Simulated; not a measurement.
**V_Br (+1) in a 60-atom cell of Na3BrO (Pm-3m)**

Wanted: the geometry of V_Br at charge +1 in Na3BrO (Pm-3m), and the states that it brings. We take a cell of 60 host atoms with 1 Br taken out.

Program: an electronic-structure code. Level of theory: plane-wave PAW DFT, PBEsol and r2SCAN; relaxation and single points of a defect supercell at fixed charge in a uniform background. Results are calculated unless marked as measured.

Report form: the programs' logs are mostly left out.

## 1. The starting structure

The cell holds 59 atoms: 36 Na, 11 Br and 12 O. Its edges and angles: a = 10.156 Å, b = 12.847 Å, c = 9.084 Å, α = 90.0°, β = 90.0°, γ = 108.4°. It derives from Na3BrO (space group Pm-3m). Nearest the centre at fractional (0.667, 0.667, 0.500): Na51 at 3.21 Å, Na36 at 3.21 Å, Na52 at 3.21 Å, Na24 at 3.21 Å, Na47 at 3.21 Å, Na32 at 3.21 Å, Na33 at 3.21 Å, Na48 at 3.21 Å. The cell carries charge +1.

Screening for the image-charge correction: ε∞ = 3.26, ε0 = 9.40, from a response run on this crystal (DFPT, PBEsol) at that run's own cell.

The cell's shortest repeat is 9.1 Å.

## 2. Geometry, PBEsol

Random displacements of about 0.05 Å break the site symmetry at the start, so that the relaxation can reach a distorted minimum if there is one. Forces are taken at one point at (¼, ¼, ¼). The cell holds 1 electron fewer than the neutral one, with a uniform background that keeps it neutral on the whole.

qp1.relax/input.yaml reads:

```yaml
crystal:
  lattice:
    - [9.08406599, 4.54203299, 0.0]
    - [-9.08406599, 9.08406599, 0.0]
    - [0.0, 0.0, 9.08406599]
  atoms:
    - { symbol: Na, position: [0.16666667, 0.16666667, 0.25] }
    - { symbol: Na, position: [0.5, 0.0, 0.25] }
    - { symbol: Na, position: [0.83333333, 0.33333333, 0.25] }
    - { symbol: Na, position: [0.16666667, 0.41666667, 0.25] }
    - { symbol: Na, position: [0.5, 0.25, 0.25] }
    - { symbol: Na, position: [0.83333333, 0.08333333, 0.25] }
    - { symbol: Na, position: [0.0, 0.25, 0.0] }
    - { symbol: Na, position: [0.33333333, 0.08333333, 0.0] }
    - { symbol: Na, position: [0.66666667, 0.41666667, 0.0] }
    - { symbol: Br, position: [0.0, 0.0, 0.0] }
    - { symbol: Br, position: [0.33333333, 0.33333333, 0.0] }
    - { symbol: Br, position: [0.66666667, 0.16666667, 0.0] }
    - { symbol: O, position: [0.0, 0.25, 0.25] }
    - { symbol: O, position: [0.33333333, 0.08333333, 0.25] }
    - { symbol: O, position: [0.66666667, 0.41666667, 0.25] }
    - { symbol: Na, position: [0.16666667, 0.16666667, 0.75] }
    - { symbol: Na, position: [0.5, 0.0, 0.75] }
    - { symbol: Na, position: [0.83333333, 0.33333333, 0.75] }
    - { symbol: Na, position: [0.16666667, 0.41666667, 0.75] }
    - { symbol: Na, position: [0.5, 0.25, 0.75] }
    - { symbol: Na, position: [0.83333333, 0.08333333, 0.75] }
    - { symbol: Na, position: [0.0, 0.25, 0.5] }
    - { symbol: Na, position: [0.33333333, 0.08333333, 0.5] }
    - { symbol: Na, position: [0.66666667, 0.41666667, 0.5] }
    - { symbol: Br, position: [0.0, 0.0, 0.5] }
    - { symbol: Br, position: [0.33333333, 0.33333333, 0.5] }
    - { symbol: Br, position: [0.66666667, 0.16666667, 0.5] }
    - { symbol: O, position: [0.0, 0.25, 0.75] }
    - { symbol: O, position: [0.33333333, 0.08333333, 0.75] }
    - { symbol: O, position: [0.66666667, 0.41666667, 0.75] }
    - { symbol: Na, position: [0.16666667, 0.66666667, 0.25] }
    - { symbol: Na, position: [0.5, 0.5, 0.25] }
    - { symbol: Na, position: [0.83333333, 0.83333333, 0.25] }
    - { symbol: Na, position: [0.16666667, 0.91666667, 0.25] }
    - { symbol: Na, position: [0.5, 0.75, 0.25] }
    - { symbol: Na, position: [0.83333333, 0.58333333, 0.25] }
    - { symbol: Na, position: [0.0, 0.75, 0.0] }
    - { symbol: Na, position: [0.33333333, 0.58333333, 0.0] }
    - { symbol: Na, position: [0.66666667, 0.91666667, 0.0] }
    - { symbol: Br, position: [0.0, 0.5, 0.0] }
    - { symbol: Br, position: [0.33333333, 0.83333333, 0.0] }
    - { symbol: Br, position: [0.66666667, 0.66666667, 0.0] }
    - { symbol: O, position: [0.0, 0.75, 0.25] }
    - { symbol: O, position: [0.33333333, 0.58333333, 0.25] }
    - { symbol: O, position: [0.66666667, 0.91666667, 0.25] }
    - { symbol: Na, position: [0.16666667, 0.66666667, 0.75] }
    - { symbol: Na, position: [0.5, 0.5, 0.75] }
    - { symbol: Na, position: [0.83333333, 0.83333333, 0.75] }
    - { symbol: Na, position: [0.16666667, 0.91666667, 0.75] }
    - { symbol: Na, position: [0.5, 0.75, 0.75] }
    - { symbol: Na, position: [0.83333333, 0.58333333, 0.75] }
    - { symbol: Na, position: [0.0, 0.75, 0.5] }
    - { symbol: Na, position: [0.33333333, 0.58333333, 0.5] }
    - { symbol: Na, position: [0.66666667, 0.91666667, 0.5] }
    - { symbol: Br, position: [0.0, 0.5, 0.5] }
    - { symbol: Br, position: [0.33333333, 0.83333333, 0.5] }
    - { symbol: O, position: [0.0, 0.75, 0.75] }
    - { symbol: O, position: [0.33333333, 0.58333333, 0.75] }
    - { symbol: O, position: [0.66666667, 0.91666667, 0.75] }
  host:
    repeats: [1, 2, 2]
    atoms:
      - { symbol: Na, position: [0.16666667, 0.33333333, 0.5] }
      - { symbol: Na, position: [0.5, 0.0, 0.5] }
      # ... 13 more atoms of the perfect host
total_charge: 1
basis:
  ecutwfc: 420
  xc_grid: 2
hamiltonian:
  xc: pbesol
kpoints:
  mp_grid: { grid: [1, 1, 1], shift: [0.25, 0.25, 0.25] }
scf:
  occupations: { method: fixed }
  max_iter: 80
output:
  forces: true
  charged_corrections:
    epsilon: 3.26
    static_epsilon: 9.4
    defect_position: [0.666667, 0.666667, 0.5]
relax:
  f_tol: 0.02
  max_steps: 80
  random_displacement: { amplitude: 0.05, seed: 3852 }
checkpoint:
  write: "../qp1.relax.run"
  compress: false
  write_wavefunctions: true
  write_every: 100000
```

On the command line:

```console
> dft run input.yaml --threads 4 --pin off --max-ram 7536MiB --backend cpu --events-out ev --progress --plain --runs-dir out
```

The job ended after 60 s (4 threads of Arm Neoverse V1, shared host; peak memory 2 GiB).

Relaxation path:

```
step  energy less that of the first step (eV)  largest force component (eV/Å)
   1                                   0.0000                          0.7418
   2                                  -0.6317                          0.2872
   3                                  -0.7344                          0.0152
   4                                  -0.7344                          0.0152
```

The atoms that moved most (Å, from the sites as typed, ahead of the random displacement, the mean shift of all atoms taken out):

```csv
atom,dx,dy,dz,length
Na36,0.092,-0.004,-0.087,0.127
Na54,-0.085,0.092,0.002,0.126
Na35,-0.092,0.001,-0.083,0.124
Na24,0.088,-0.084,-0.001,0.122
Na52,0.082,0.089,0.001,0.121
Na48,-0.002,0.089,0.081,0.120
Na50,-0.081,0.003,0.088,0.119
Na53,-0.086,-0.082,-0.001,0.119
```

The largest force component ends at 0.0152 eV/Å, within the tolerance of 0.02 eV/Å. The energy fell by 0.73 eV, counted from the randomly displaced start.

The atoms nearest to the centre after the run:

| atom | distance (Å) |
| --- | --- |
| Na47 | 3.318 |
| Na50 | 3.322 |
| Na48 | 3.323 |
| Na51 | 3.324 |
| Na33 | 3.329 |
| Na53 | 3.330 |
| Na52 | 3.334 |
| Na54 | 3.334 |
| Na24 | 3.337 |
| Na32 | 3.337 |
| Na35 | 3.341 |
| Na36 | 3.348 |

## 3. Single point

The relaxed structure is kept and the sampling changed to a 2×2×2 shifted mesh. This run also reports how far each state near the gap is spread.

The sampling is now a 2×2×2 shifted mesh.

qp1.point/input.yaml reads:

```yaml
crystal:
  checkpoint: "../qp1.relax.run"
  host: checkpoint
total_charge: 1
basis:
  ecutwfc: 420
  xc_grid: 2
hamiltonian:
  xc: pbesol
kpoints:
  mp_grid: { grid: [2, 2, 2], shift: [0.5, 0.5, 0.5] }
scf:
  occupations: { method: fermi_dirac, width: 0.01 }
  max_iter: 80
output:
  forces: true
  eigenvalues: true
  charged_corrections:
    epsilon: 3.26
    static_epsilon: 9.4
    defect_position: [0.666667, 0.666667, 0.5]
  eigenstates: { localisation: true }
  populations: true
  band_densities: [{ bands: [v1, v1] }, { bands: [c1, c1] }]
  write_density: true
  write_potential: true
  volumetric_format: npy
  elf: true
checkpoint:
  read: "../qp1.relax.run"
  write: "../qp1.point.run"
  compress: false
  write_wavefunctions: false
  write_every: 100000
```

Run time: 1.9 min. Hardware: 4 threads; peak memory 5.2 GiB; 6.8 min of CPU time.

Under PBEsol at a 2×2×2 shifted mesh the largest force component on this structure is 0.02 eV/Å.

From eigenstates.tsv, first k-point; energies on the run's zero. The participation number counts the atoms that a state is spread over, of 59; bands count from 0.

```csv
spin,band,energy (eV),occupation,participation,largest share on,share
both,230,3.200,2.00,7.1,O29,0.25
both,231,3.217,2.00,10.3,O14,0.19
both,232,3.246,2.00,7.2,O29,0.19
both,233,3.269,2.00,6.4,O13,0.20
both,234,3.291,2.00,9.9,O14,0.16
both,235,3.316,2.00,7.0,O14,0.19
both,236,5.564,0.00,27.9,Na50,0.05
both,237,6.338,0.00,52.1,Na32,0.03
both,238,6.740,0.00,43.1,Na51,0.05
both,239,7.050,0.00,39.4,Na33,0.05
both,240,7.521,0.00,43.5,Na48,0.04
```

Under PBEsol at the first k-point of a 2×2×2 shifted mesh, the highest filled state is spread over 7 of 59 atoms, and the lowest empty one, 2.25 eV above it, is spread over 28 of 59 atoms.

Valence electrons by atom (Löwdin), nearest atoms first, with the excess over far atoms of the same element, which can also hold differences between inequivalent host sites (the log counts sites from 0):

```
atom  distance from the centre (Å)  electrons  excess
Na47                          3.32      8.329  -0.005
Na50                          3.32      8.329  -0.005
Na48                          3.32      8.329  -0.005
Na51                          3.32      8.329  -0.005
Na33                          3.33      8.329  -0.005
Na53                          3.33      8.329  -0.005
Na52                          3.33      8.329  -0.005
Na54                          3.33      8.328  -0.006
```

Smooth density of the highest filled band in the bc plane at fractional x = 0.667, through the centre, with atoms of Na and Br and O within 0.45 Å of it.

Ten steps, logarithmic in the rise over the least value, from '0' (-0.09 × 1e-2 Å⁻³) to '9' (2.84 × 1e-2 Å⁻³), each cell a mean:
```
333333333333333333333333333333333333
333345543333333333333333333333333333
333334443333333433333333333333333333
333333333333345554333333333333345543
333333333333347874333333333333457864
333223332333358974333333333333458964
333333333333358964333333333333358974
333333333333356754333333333333346764
333334433333344443333333333333334443
333345543333333333333333333333333333
333345543333333333333333333333333333
333331023333333333333333333333333333
333333333333333333333333333333333333
333345543333333333333333333333333333
333334443333333433333333333333333433
333333333333345543333333333333345554
333333333333357864333333333333357864
333223332333358974333333333333358974
333333333333357975333333333333468964
333333333333346764333333333333356653
333333433333334443333333333333344443
333344543333333333333333333333333333
333344543333333333333333333333333333
333331023333333333333333333333333333
```
Columns run along b (12.8 Å), rows up along c (9.1 Å). Atoms in or near the plane, at fractional coordinates: Na at (0.41, 0.00), Br at (0.17, 0.00), O at (0.42, 0.25), Na at (0.41, 0.50), Br at (0.17, 0.50), O at (0.42, 0.75), Na at (0.92, 0.00), Br at (0.67, 0.00), O at (0.91, 0.25), Na at (0.93, 0.50), O at (0.91, 0.75).

Smooth density of the lowest empty band in the bc plane at fractional x = 0.667, through the centre, with atoms of Na and Br and O within 0.45 Å of it.

Ten steps, logarithmic in the rise over the least value, from '0' (0.01 × 1e-2 Å⁻³) to '9' (7.31 × 1e-2 Å⁻³), each cell a mean:
```
110132232011102201110144443001101211
211013321011210001110135542011100011
221001100112222100111123321111101122
321100000122333210012233333221001333
322110001122346542023444444321034554
322111111122357885024555555431179764
221111111122235995135566666542179843
111100001111113652245666766653146521
111000000011100111456677777664311100
110001110011100013566777777765420000
110022221001101224567777777766531201
110122022001113424667777777776533411
110122122001112424567777777766533311
110012221001100024566777777766530000
111000000011100002456777777665410000
111100000111102431356677776654213311
221110001112224874145666666543168732
222111111122346995124556665541279853
322111011122357774023455554431157764
322100001122344320013334433321013444
221100000122232200112222222221001233
211012210012221101111124431111100112
110123331011111101110145542001100101
110132132011102310100143243001102310
```
Columns run along b (12.8 Å), rows up along c (9.1 Å). Atoms in or near the plane, at fractional coordinates: Na at (0.41, 0.00), Br at (0.17, 0.00), O at (0.42, 0.25), Na at (0.41, 0.50), Br at (0.17, 0.50), O at (0.42, 0.75), Na at (0.92, 0.00), Br at (0.67, 0.00), O at (0.91, 0.25), Na at (0.93, 0.50), O at (0.91, 0.75).

Electrostatic potential energy in the bc plane at fractional x = 0.667, through the centre, with atoms of Na and Br and O within 0.45 Å of it. With pseudopotentials it is smooth inside the atoms' cores, unlike the true potential.

Ten even steps from '0' (-66 eV) to '9' (9 eV), each cell a mean:
```
999830016999962158999830006999972148
999974358999987789999974358999987789
999998899999999999999998899999999999
999999999999999999999999999999999999
999999999999996579999999999999996579
999999999999973259999999999999973259
999999999999984359999999999999974369
999999999999998789999999999999997799
999999999999999999999999999999999999
999987679999998899999999999999999899
999851037999974479999999999999986458
999820005999840058999999999999972017
999830016999851168999999999999984127
999974358999987789999999999999998778
999998899999999999999999999999999999
999999999999999999999999999999999999
999999999999996579999999999999985579
999999999999973249999999999999973259
999999999999984359999999999999974369
999999999999998799999999999999998799
999999999999999999999999999999999999
999987679999998899999987679999998899
999851037999985478999851027999985468
999820005999860048999820005999961028
```
Columns run along b (12.8 Å; values clipped at the 3rd and 97th percentile), rows up along c (9.1 Å). Atoms in or near the plane, at fractional coordinates: Na at (0.41, 0.00), Br at (0.17, 0.00), O at (0.42, 0.25), Na at (0.41, 0.50), Br at (0.17, 0.50), O at (0.42, 0.75), Na at (0.92, 0.00), Br at (0.67, 0.00), O at (0.91, 0.25), Na at (0.93, 0.50), O at (0.91, 0.75).

## 4. Single point on the relaxed structure, r2SCAN

r2SCAN on the same structure is run to see how far the result rests on the functional, though not on the errors that semilocal functionals share; the sampling changes too, to one point at (¼, ¼, ¼), so differences hold both changes. This run also reports how far each state near the gap is spread.

The sampling is now one point at (¼, ¼, ¼).

qp1.r2scan/input.yaml, as its differences from qp1.point/input.yaml of step 3:

```diff
@@ -5,8 +5,8 @@
 basis:
-  ecutwfc: 420
+  ecutwfc: 500
   xc_grid: 2
 hamiltonian:
-  xc: pbesol
+  xc: r2scan
 kpoints:
-  mp_grid: { grid: [2, 2, 2], shift: [0.5, 0.5, 0.5] }
+  mp_grid: { grid: [1, 1, 1], shift: [0.25, 0.25, 0.25] }
 scf:
@@ -27,6 +27,4 @@
   volumetric_format: npy
-  elf: true
 checkpoint:
-  read: "../qp1.relax.run"
-  write: "../qp1.point.run"
+  write: "../qp1.r2scan.run"
   compress: false
```

The job ended after 48 s (4 threads; peak memory 2.5 GiB; 3.1 min of CPU time).

Under r2SCAN at one point at (¼, ¼, ¼) the largest force component on this structure is 0.02 eV/Å.

Under r2SCAN at one point at (¼, ¼, ¼), the highest filled state is spread over 7 of 59 atoms, and the lowest empty one, 2.51 eV above it, is spread over 22 of 59 atoms.

Smooth density of the highest filled band in the bc plane at fractional x = 0.667, through the centre, with atoms of Na and Br and O within 0.45 Å of it.

Values in units of 1e-2 Å⁻³, 13 rows by 16 columns, each cell a mean:
```
0.0 0.0 0.1 0.0 0.0 0.0 0.0 0.0 0.0 0.0 0.0 0.0 0.0 0.0 0.0 0.0
0.0 0.0 0.1 0.0 0.0 0.0 0.1 0.1 0.0 0.0 0.0 0.0 0.0 0.0 0.1 0.1
0.0 0.0 0.0 0.0 0.0 0.0 0.6 0.5 0.0 0.0 0.0 0.0 0.0 0.0 0.6 0.3
0.0 0.0 0.0 0.0 0.0 0.1 1.2 0.3 0.0 0.0 0.0 0.0 0.0 0.1 1.1 0.2
0.0 0.0 0.0 0.0 0.0 0.0 0.2 0.1 0.0 0.0 0.0 0.0 0.0 0.0 0.2 0.0
0.0 0.0 0.1 0.1 0.0 0.0 0.0 0.0 0.0 0.0 0.0 0.0 0.0 0.0 0.0 0.0
0.0 0.0 0.0 0.0 0.0 0.0 0.0 0.0 0.0 0.0 0.0 0.0 0.0 0.0 0.0 0.0
0.0 0.0 0.1 0.1 0.0 0.0 0.0 0.0 0.0 0.0 0.0 0.0 0.0 0.0 0.0 0.0
0.0 0.0 0.0 0.0 0.0 0.0 0.2 0.2 0.0 0.0 0.0 0.0 0.0 0.0 0.2 0.2
0.0 0.0 0.0 0.0 0.0 0.0 1.1 0.5 0.0 0.0 0.0 0.0 0.0 0.1 1.3 0.4
0.0 0.0 0.0 0.0 0.0 0.0 0.5 0.1 0.0 0.0 0.0 0.0 0.0 0.1 0.6 0.1
0.0 0.0 0.1 0.1 0.0 0.0 0.0 0.0 0.0 0.0 0.0 0.0 0.0 0.0 0.0 0.0
0.0 0.0 0.0 0.0 0.0 0.0 0.0 0.0 0.0 0.0 0.0 0.0 0.0 0.0 0.0 0.0
```
Columns run along b (12.8 Å), rows up along c (9.1 Å). Atoms in or near the plane, at fractional coordinates: Na at (0.41, 0.00), Br at (0.17, 0.00), O at (0.42, 0.25), Na at (0.41, 0.50), Br at (0.17, 0.50), O at (0.42, 0.75), Na at (0.92, 0.00), Br at (0.67, 0.00), O at (0.91, 0.25), Na at (0.93, 0.50), O at (0.91, 0.75).

## 5. Outcome

- charge: +1
- total moment: none, the run has no spin polarisation
- energy gained in the first finished relaxation of this state as set up: 0.73 eV, from the randomly displaced start
- largest displacement from the ideal sites (PBEsol): 0.13 Å
- atoms nearest to the centre (PBEsol): Na 3.32, Na 3.32, Na 3.32, Na 3.32, Na 3.33, Na 3.33, Na 3.33, Na 3.33, Na 3.34, Na 3.34, Na 3.34, Na 3.35 Å
- correction by place-levels, image charge and alignment (PBEsol): -0.02 eV
- highest filled state at the first k-point (PBEsol, 2×2×2 shifted mesh): spread over 7 of 59 atoms
- lowest empty state at the first k-point (PBEsol, 2×2×2 shifted mesh): 2.25 eV above it, spread over 28 of 59 atoms
- highest filled state at the first k-point (r2SCAN, one point at (¼, ¼, ¼)): spread over 7 of 59 atoms
- lowest empty state at the first k-point (r2SCAN, one point at (¼, ¼, ¼)): 2.51 eV above it, spread over 22 of 59 atoms

At charge +1 the cell relaxes by 0.73 eV from its start (a figure that depends in part on that start) in its first finished relaxation; after the last one (PBEsol) atoms stand up to 0.13 Å from the ideal sites; at the first k-point (PBEsol, 2×2×2 shifted mesh) the highest filled state is spread over 7 of 59 atoms and the lowest empty one lies 2.25 eV above it. place-levels (PBEsol) holds charge +1 at 0 μB, and puts (+1/0) at 1.68 eV above the valence top, with a gap of 1.94 eV. The energy fell by 0.734 eV from the randomly displaced start; against the sites as typed, Na36 ends farthest off, by 0.13 Å, once the mean shift is taken out. Against a neutral run at the same places, place-levels reads the difference in charge as narrow (1.57 Å where it is widest against the cell, wide from 1.57 Å); the carrier so read can be that of either run. Limits (PBEsol results): PBEsol makes the gap too small and tends to spread out bound carriers.

[Logs are printed without paths, hosts, clocks, repeated set-up lines and the standing remarks that a program may print on its own settings, such as how far it seeks lower states.]

[Hosts, paths, dates, database ids (printed as entryN), source tags and the programs' standing remarks are cut or masked in the printed files.]

[A defect's name tells the site on which it was built; relaxed atoms can leave that site.]

[For some hosts the program warned that the k-mesh of the response run may be too coarse for force constants and the static dielectric constant; such warnings are not shown here.]
